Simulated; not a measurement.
**PbI2: optical spectrum from first principles**

What colour and refractive index does PbI2 have at this level of theory?

Main program and level: unnamed code; DFT, PBE, plane-wave PAW, default files, scalar-relativistic, independent-particle optical response without local fields.

This is a report of a sequence of runs, with most program output left out.

## (1) Starting point

Symmetry: P-3m1, No. 164, trigonal system. The conventional cell has a = 4.555 Å, b = 4.555 Å, c = 6.977 Å, α = 90.00°, β = 90.00°, γ = 120.00°. Nearest to Pb lie 6 I at 3.21 Å. I has 3 Pb at 3.21 Å nearest. Farther neighbours and most contacts between anions are not listed.

## (2) Ground state and bands

The self-consistent density comes first; it also tells whether there is a gap, which decides the occupations and the need for a Drude term.

This step: DFT, PBE, plane-wave PAW, default files, scalar-relativistic, ground state.

input.yaml

```yaml
crystal:
  lattice:
    - [4.555, 0.0, 0.0]
    - [-2.2775, 3.9447457142, 0.0]
    - [0.0, 0.0, 6.977]
  atoms:
    - { symbol: Pb, position: [0.0, 0.0, 0.0] }
    - { symbol: I, position: [0.6666666667, 0.3333333333, 0.735] }
    - { symbol: I, position: [0.3333333333, 0.6666666667, 0.265] }
kpoints:
  mp_grid: { grid: [6, 6, 4] }
  band_path:
    path:
      - [[0.0, 0.0, 0.0], [0.5, 0.0, 0.0], [0.33333333, 0.33333333, 0.0], [0.0, 0.0, 0.0], [0.0, 0.0, 0.5], [0.5, 0.0, 0.5], [0.33333333, 0.33333333, 0.5], [0.0, 0.0, 0.5]]
      - [[0.5, 0.0, 0.5], [0.5, 0.0, 0.0]]
      - [[0.33333333, 0.33333333, 0.0], [0.33333333, 0.33333333, 0.5]]
    npoints: 6
scf:
  occupations: { method: fermi_dirac, width: 0.05 }
  n_extra_bands: 7
hamiltonian:
  xc: pbe
  pseudopotentials: { kind: paw }
output:
  forces: true
  stress: true
  populations: true
  write_bands: true
  write_density: true
  write_potential: true
  elf: true
  volumetric_format: npy
```

Launch:

```
$ dft run input.yaml --threads 4 --pin off --max-ram 8192MiB --backend cpu --events-out ev --progress --plain --runs-dir out
```

It took 3.5 s on 4 threads of Intel Xeon Platinum 8488C (Sapphire Rapids), shared host; peak memory 0.53 GiB; 12 s of CPU time.

This step gave:

* free energy: -26934.1813 eV
* Fermi energy: 6.293 eV
* gap by band count: 2.216 eV
* electrons: 48
* symmetry operations: 12
* pressure: 1.834 GPa
* gap on the k-mesh: 2.216 eV
* volume: 125.4 Å³
* gap on the path: 2.216 eV
* least direct gap on the path: 2.216 eV

There is a gap, 2.22 eV on the path, so no carriers' term is needed. The cell is left with a pressure of 1.8 GPa and forces up to 0.17 eV/Å, as it stands unrelaxed at this level.

The electronic bands at the labelled points (eV, zero at the Fermi level; v1 is the highest filled band, c1 the lowest empty one):

```csv
point,v4,v3,v2,v1,c1,c2,c3,c4
Γ,-2.16,-2.07,-2.07,-1.85,1.33,2.22,2.22,5.28
halfway,-2.85,-1.90,-1.86,-1.36,1.70,2.50,2.61,4.71
M,-3.23,-2.71,-1.92,-1.51,1.74,2.57,3.62,3.94
halfway,-3.44,-2.64,-2.44,-1.64,2.47,2.83,3.56,4.42
K,-3.46,-2.76,-2.76,-1.83,3.18,3.18,3.46,5.28
halfway,-2.52,-2.45,-1.87,-1.40,2.20,2.39,2.71,5.00
Γ,-2.16,-2.07,-2.07,-1.85,1.33,2.22,2.22,5.28
halfway,-2.25,-1.96,-1.96,-1.40,1.21,2.13,2.13,5.39
A,-2.30,-1.89,-1.89,-1.13,1.08,2.04,2.04,5.29
halfway,-2.69,-2.49,-2.11,-1.57,2.02,2.64,2.89,4.94
L,-2.87,-2.48,-2.28,-1.80,2.11,2.61,3.03,4.67
halfway,-3.34,-2.06,-1.98,-1.52,2.24,2.55,2.84,5.22
H,-3.81,-1.91,-1.91,-1.22,2.24,2.24,3.04,5.92
halfway,-2.91,-2.32,-2.21,-1.35,2.04,2.75,2.92,5.03
A,-2.30,-1.89,-1.89,-1.13,1.08,2.04,2.04,5.29
jump to L,-2.87,-2.48,-2.28,-1.80,2.11,2.61,3.03,4.67
halfway,-3.14,-2.27,-2.08,-1.87,1.97,2.79,3.04,4.29
M,-3.23,-2.71,-1.92,-1.51,1.74,2.57,3.62,3.94
jump to K,-3.46,-2.76,-2.76,-1.83,3.18,3.18,3.46,5.28
halfway,-3.66,-2.30,-2.30,-1.51,2.70,2.70,3.25,5.51
H,-3.81,-1.91,-1.91,-1.22,2.24,2.24,3.04,5.92
```

Electrostatic potential energy in the ac plane at fractional y = 0.000, with atoms of Pb within 0.2 Å of it. With pseudopotentials it is smooth inside the atoms' cores, unlike the true potential.

Values in eV, 21 rows by 14 columns, each cell a mean:
```
-24 -31 -31  -7   4   8   9   9   9   7   2 -18 -32 -28
-32 -31 -20   0   6   8   9   9   9   7   4  -7 -26 -32
-21 -14  -2   4   7   8   9   9   8   8   6   2  -7 -17
  2   3   5   7   8   8   7   7   8   8   8   7   5   3
  7   7   8   9   8   7   6   6   7   8   9   8   8   7
  9   9   9   9   9   7   6   6   7   8   9   9   9   9
 10  10  10  10   9   8   7   7   7   9  10  10  10  10
 11  11  11  10  10   9   9   8   9  10  10  10  11  11
 11  11  11  11  10  10  10  10  10  10  11  11  11  11
 11  11  11  11  11  11  10  10  11  11  11  11  11  11
 11  11  11  11  11  11  11  11  11  11  11  11  11  11
 11  11  11  11  11  10  10  10  10  10  11  11  11  11
 11  11  11  10  10  10   9   9   9  10  10  11  11  11
 10  10  10  10  10   9   8   7   8   9  10  10  10  10
 10  10  10  10   9   8   6   6   7   8   9  10  10  10
  8   8   9   9   9   7   6   6   6   8   9   9   9   8
  4   5   7   8   8   8   7   7   7   8   8   7   6   5
 -7  -3   2   6   8   8   8   8   8   8   7   5   1  -5
-33 -28 -13   2   6   8   9   9   9   8   5  -2 -20 -31
-28 -32 -28  -4   5   8   9   9   9   7   3 -14 -31 -31
-17 -28 -33  -9   4   8   9   9   9   7   1 -22 -32 -23
```
Atoms in or near the plane, at fractional coordinates: Pb at (0.00, 0.00).

ELF in the ac plane at fractional y = 0.000, with atoms of Pb within 0.2 Å of it. It is the smooth field of the valence electrons, not physical close to the nuclei.

Ten even steps from '0' (0.00) to '9' (0.76), each cell a mean:
```
01543111113530
34542233223453
55422467532345
43224799863223
11136899985211
00137999986200
00137999986200
00025788874100
00012455432000
00000001000000
00000000000000
00001222211000
00024677763100
00036899985200
00147999986200
11136999985211
32225899973223
54323578742245
45532244322455
12542111113541
00453100014530
```
Atoms in or near the plane, at fractional coordinates: Pb at (0.00, 0.00).

## (3) Spectrum

With the density converged, the vertical transitions are summed over the zone.

This step: DFT, PBE, plane-wave PAW, default files, scalar-relativistic, independent-particle optical response without local fields.

input.yaml, the sections that differ from step 2:

```yaml
kpoints:
  mp_grid: { grid: [6, 6, 4] }
scf:
  occupations: { method: fixed }
output:
  optics:
    e_range: [0, 22]
    de: 0.05
    sigma: 0.2
    nscf_kmesh: { grid: [9, 9, 5] }
    bands: { spectra_wanted_up_to: 22 }
# crystal, hamiltonian: as in step 2
```

It took 64 s on 4 threads; peak memory 1.7 GiB.

Read-outs, printed or worked out from the files:

- electronic dielectric constant ε∞, mean over x, y and z (by symmetry where fewer were run): 7.202
- absorption onset, first axis (α over 10⁴ cm⁻¹, or the direct gap if that lies higher): 2.569 eV
- main peak of Im epsilon, first axis: 4.137 eV
- photocurrent from vertical transitions in a film 500 nm thick on a perfect mirror (two passes), AM1.5G, no front reflection, all carriers collected: 6.117 mA/cm²
- least direct gap on the mesh: 2.286 eV
- bands summed: 89
- spectra valid up to: 31.14 eV
- program's estimate of the k-sum error in Im epsilon: 0.11 %
- electrons in the f-sum: 41.41

Table of Im ε by photon energy; read off at these points:

```csv
photon energy (eV),E ∥ x or y,E ∥ z
1.50,0,0
2.00,3.1e-4,0.0107
2.50,0.151,0.506
3.00,2.94,2.10
3.50,16.5,7.86
4.00,18.2,16.8
4.15,18.5,19.5
4.30,17.5,20.9
4.50,13.2,18.7
5.00,6.24,9.32
5.50,3.04,3.47
6.00,1.96,1.68
6.50,1.87,0.475
7.00,1.74,1.01
7.50,5.35,3.24
7.65,5.81,4.61
7.75,5.53,4.87
8.00,3.81,4.40
8.50,2.96,4.58
9.00,2.74,3.18
9.50,2.31,3.12
10.00,2.37,2.96
10.50,2.35,2.60
11.00,2.30,1.97
11.50,1.78,1.52
12.00,1.21,1.21
12.50,0.804,0.706
13.00,0.644,0.627
13.50,0.578,0.556
14.00,0.541,0.478
14.50,0.528,0.543
15.00,0.596,0.555
15.50,0.755,0.551
16.00,0.486,0.441
16.50,0.409,0.352
17.00,0.330,0.299
17.50,0.298,0.281
18.00,0.258,0.262
18.50,0.257,0.271
19.00,0.366,0.439
19.50,0.667,0.677
20.00,0.803,0.724
20.50,0.355,0.382
21.00,0.156,0.159
21.50,0.128,0.146
22.00,0.118,0.134
```

Table of Re ε by photon energy:

```csv
photon energy (eV),E ∥ x or y,E ∥ z
0.0,7.33,6.95
0.5,7.42,7.02
1.0,7.69,7.26
1.5,8.23,7.72
2.0,9.23,8.61
2.5,11.4,10.3
3.0,16.3,12.7
3.5,15.5,14.9
4.0,4.46,12.1
4.5,-5.93,-2.52
5.0,-4.41,-6.30
5.5,-3.23,-4.78
6.0,-0.851,-2.38
6.5,0.380,-0.262
7.0,1.94,1.83
7.5,2.19,3.72
8.0,-1.07,1.21
8.5,-0.289,-0.0462
9.0,-0.467,-0.472
9.5,-0.317,-0.418
10.0,-0.126,-0.615
10.5,-0.340,-0.971
11.0,-0.702,-1.24
11.5,-1.03,-0.966
12.0,-0.944,-1.06
12.5,-0.677,-0.678
13.0,-0.363,-0.385
13.5,-0.170,-0.228
14.0,0.0167,-0.0281
14.5,0.153,0.150
15.0,0.266,0.125
15.5,0.195,0.168
16.0,0.0962,0.15
16.5,0.196,0.254
17.0,0.286,0.325
17.5,0.374,0.434
18.0,0.472,0.515
18.5,0.601,0.655
19.0,0.770,0.802
19.5,0.685,0.601
20.0,0.320,0.364
20.5,0.180,0.201
21.0,0.328,0.341
21.5,0.463,0.481
22.0,0.541,0.544
```

Values under 1 per cm are given as 1. Table of absorption coefficient by photon energy:

```csv
photon energy (eV),E ∥ x or y (1/cm),E ∥ z (1/cm)
0.00,1,1
1.00,1,1
2.00,10.5,369
3.00,1.1e5,89342
4.00,1.1e6,8.4e5
5.00,1.2e6,1.5e6
6.00,7.4e5,9.9e5
7.00,4.1e5,2.6e5
8.00,1.3e6,1.1e6
9.00,1.2e6,1.2e6
10.00,1.1e6,1.4e6
11.00,1.4e6,1.5e6
12.00,1.4e6,1.4e6
13.00,9.8e5,9.9e5
14.00,7.3e5,7.1e5
15.00,6.7e5,7.2e5
16.00,7.2e5,6.4e5
17.00,4.7e5,4.2e5
18.00,3.3e5,3.2e5
19.00,3.9e5,4.6e5
20.00,1.1e6,9.6e5
21.00,2.8e5,2.8e5
22.00,1.8e5,2.0e5
```

The reflectivity at normal incidence by photon energy; read off at these points:

```csv
photon energy (eV),E ∥ x or y (%),E ∥ z (%)
0.00,21.2,20.2
0.50,21.4,20.4
1.00,22.1,21.0
1.50,23.3,22.2
2.00,25.5,24.2
2.50,29.5,27.6
3.00,36.9,32.0
3.50,46.0,38.3
4.00,48.7,45.6
4.50,57.8,55.3
4.60,58.4,56.6
5.00,54.6,59.1
5.50,55.5,64.3
6.00,32.3,58.2
6.50,15.2,34.6
7.00,8.92,4.94
7.50,25.9,17.6
7.90,35.5,24.5
8.00,34.7,24.2
8.50,26.3,29.9
9.00,27.5,28.6
9.50,24.8,27.9
10.00,22.8,29.4
10.50,25.2,33.1
11.00,29.7,38.5
11.50,36.2,36.9
12.00,40.0,42.7
12.25,41.0,47.2
12.35,41.1,46.5
12.50,40.7,43.7
13.00,33.4,34.9
13.50,26.5,29.9
14.00,18.7,21.8
14.50,13.3,13.4
15.00,9.88,14.2
15.50,12.1,12.7
15.85,17.1,14.1
16.00,15.8,13.8
16.50,12.1,10.0
17.00,8.89,7.59
17.50,6.21,4.76
18.00,3.94,3.25
18.50,2.15,1.70
19.00,1.40,1.63
19.50,3.83,4.66
20.00,9.55,8.32
20.35,14.1,12.1
20.50,13.1,12.0
21.00,7.38,6.94
21.50,3.74,3.44
22.00,2.45,2.43
```

Refractive index n and extinction k against photon energy:

```csv
photon energy (eV),"n, E ∥ x or y","k, E ∥ x or y","n, E ∥ z","k, E ∥ z"
0,2.71,0,2.64,0
1,2.77,0,2.69,0
2,3.04,5.2e-5,2.93,0.00182
3,4.06,0.363,3.58,0.294
4,3.41,2.67,4.05,2.07
5,1.27,2.46,1.57,2.96
6,0.802,1.22,0.517,1.63
7,1.51,0.578,1.40,0.362
8,1.20,1.59,1.70,1.30
9,1.08,1.27,1.17,1.36
10,1.06,1.12,1.10,1.35
11,0.923,1.25,0.737,1.33
12,0.543,1.11,0.525,1.16
13,0.434,0.742,0.419,0.749
14,0.528,0.512,0.475,0.504
15,0.678,0.440,0.589,0.471
16,0.544,0.447,0.555,0.398
17,0.601,0.274,0.619,0.242
18,0.711,0.181,0.739,0.177
19,0.901,0.203,0.927,0.237
20,0.770,0.522,0.766,0.473
21,0.588,0.133,0.599,0.133
22,0.740,0.0799,0.743,0.0901
```

From ε follow the optical constants at some laser and lamp lines:

```csv
wavelength (nm),n xy,k xy,R (%) xy,1/α xy,n z,k z,R (%) z,1/α z
1064,2.80,0.000,22.4,over 1 mm,2.72,0.000,21.3,over 1 mm
633,3.02,0.000,25.3,over 1 mm,2.92,0.001,24.0,51 µm
532,3.23,0.005,27.8,8.1 µm,3.11,0.040,26.3,1.0 µm
450,3.69,0.124,32.9,288 nm,3.39,0.182,29.7,196 nm
405,4.16,0.462,38.0,70 nm,3.65,0.335,32.8,96 nm
365,4.51,1.509,44.7,19 nm,3.96,0.825,37.3,35 nm
248,1.27,2.456,54.6,8.0 nm,1.57,2.962,59.1,6.7 nm
```

Through 1 µm of it, D65 light comes out yellow (x = 0.458, y = 0.483; 45 % transmitted). A larger true gap would move the edge to shorter wavelengths and change the colour.

At 1064 nm the birefringence n(z) − n(x) is -0.082: the crystal is uniaxial negative at this level.

The f-sum over the summed bands holds 41.4 of the cell's 48 electrons outside the frozen cores, 34 of which lie in bands more than 12 eV below the Fermi level, whose transitions come at higher energies. Up to 22 eV the strength has a mean oscillator energy of 5.9 eV, well above the main peak, so higher transitions carry much of it.

## (4) Static response with local fields

A static field by perturbation theory: the induced potential is included, and the Born charges come with it.

This step: DFT, PBE, plane-wave PAW, default files, scalar-relativistic, static field response by perturbation theory with local fields.

input.yaml: that of step 3 with these lines changed.

```diff
@@ -16,8 +16,2 @@
   pseudopotentials: { kind: paw }
-output:
-  optics:
-    e_range: [0, 22]
-    de: 0.05
-    sigma: 0.2
-    nscf_kmesh: { grid: [9, 9, 5] }
-    bands: { spectra_wanted_up_to: 22 }
+dielectric: {}
```

Run time: 51 s. Hardware: 4 threads; peak memory 1.1 GiB.

Read-outs, printed or worked out from the files:

- electronic dielectric constant ε∞, mean over x, y and z (by symmetry where fewer were run): 6.138

ε∞ with local fields:

```
6.72 0.00 0.00
0.00 6.72 0.00
0.00 0.00 4.98
```

Diagonal elements. Born, by row:

```csv
atom,Z*xx (e),Z*yy (e),Z*zz (e)
Pb1,4.086,4.086,1.808
I2,-2.043,-2.043,-0.904
I3,-2.043,-2.043,-0.904
```

Mean Born charges are Pb +3.33 and I -1.66, against formal valences of +2 and -1. They are far from isotropic: Pb has +4.09, +4.09 and +1.81 along x, y and z.

## (5) Summary of results

```yaml
gap_on_the_path: 2.22 eV
least_direct_gap_on_the_path: 2.22 eV
electronic_dielectric_constant_eps_infinity_mean_over_x_y_and_z_by_symmetry_where_fewer_were_run_independent_particles: 7.20
absorption_onset_first_axis_alpha_over_1e4_cm_minus1_or_the_direct_gap_if_that_lies_higher: 2.57 eV
main_peak_of_im_epsilon_first_axis: 4.14 eV
photocurrent_from_vertical_transitions_in_a_film_500_nm_thick_on_a_perfect_mirror_two_passes_am1p5g_no_front_reflection_all_carriers_collected: 6.12 mA/cm²
electronic_dielectric_constant_eps_infinity_mean_over_x_y_and_z_by_symmetry_where_fewer_were_run_static_response_with_local_fields: 6.14
```

At this level (PBE, independent particles) PbI2 has a mean ε∞ = 7.20 (6.14 with local fields) and n = 2.75 at 1550 nm (E ∥ x); absorption sets in near 2.6 eV, and Im ε peaks at 4.1 eV (E ∥ x). The gap on the path is direct, 2.22 eV. The absorption coefficient passes 10⁴ cm⁻¹ at 2.57 eV, inside the visible range. Distinct maxima of Im ε, read by a parabola through the highest points, lie at 4.14 eV (19) and 7.64 eV (5.8) for E ∥ x or y. The static values by axis are 7.33 (xy), 6.95 (z). The f-sum over the summed bands holds 41.4 of the cell's 48 electrons outside the frozen cores, 34 of which lie in bands more than 12 eV below the Fermi level, whose transitions come at higher energies. Up to 22 eV the strength has a mean oscillator energy of 5.9 eV, well above the main peak, so higher transitions carry much of it. Through 1 µm of it, D65 light comes out yellow (x = 0.458, y = 0.483; 45 % transmitted). A larger true gap would move the edge to shorter wavelengths and change the colour. At 1064 nm the birefringence n(z) − n(x) is -0.082: the crystal is uniaxial negative at this level. In the base spectrum excitons and phonon-assisted transitions are missing, and so are local fields; PBE gaps are as a rule too small, which pulls the onset down and ε∞ up, while the missing spin-orbit coupling works the other way with such heavy atoms. In the base run ε includes the program's bounded estimate of what the bands above those summed add. Spin-orbit coupling is left out although heavy atoms are present.

[Logs are printed without paths, hosts, clocks, repeated set-up lines and the standing remarks that a program may print on its own settings, such as how far it seeks lower states.]

[Hosts, paths, dates, database ids (printed as entryN), source tags and the programs' standing remarks are cut or masked in the printed files.]
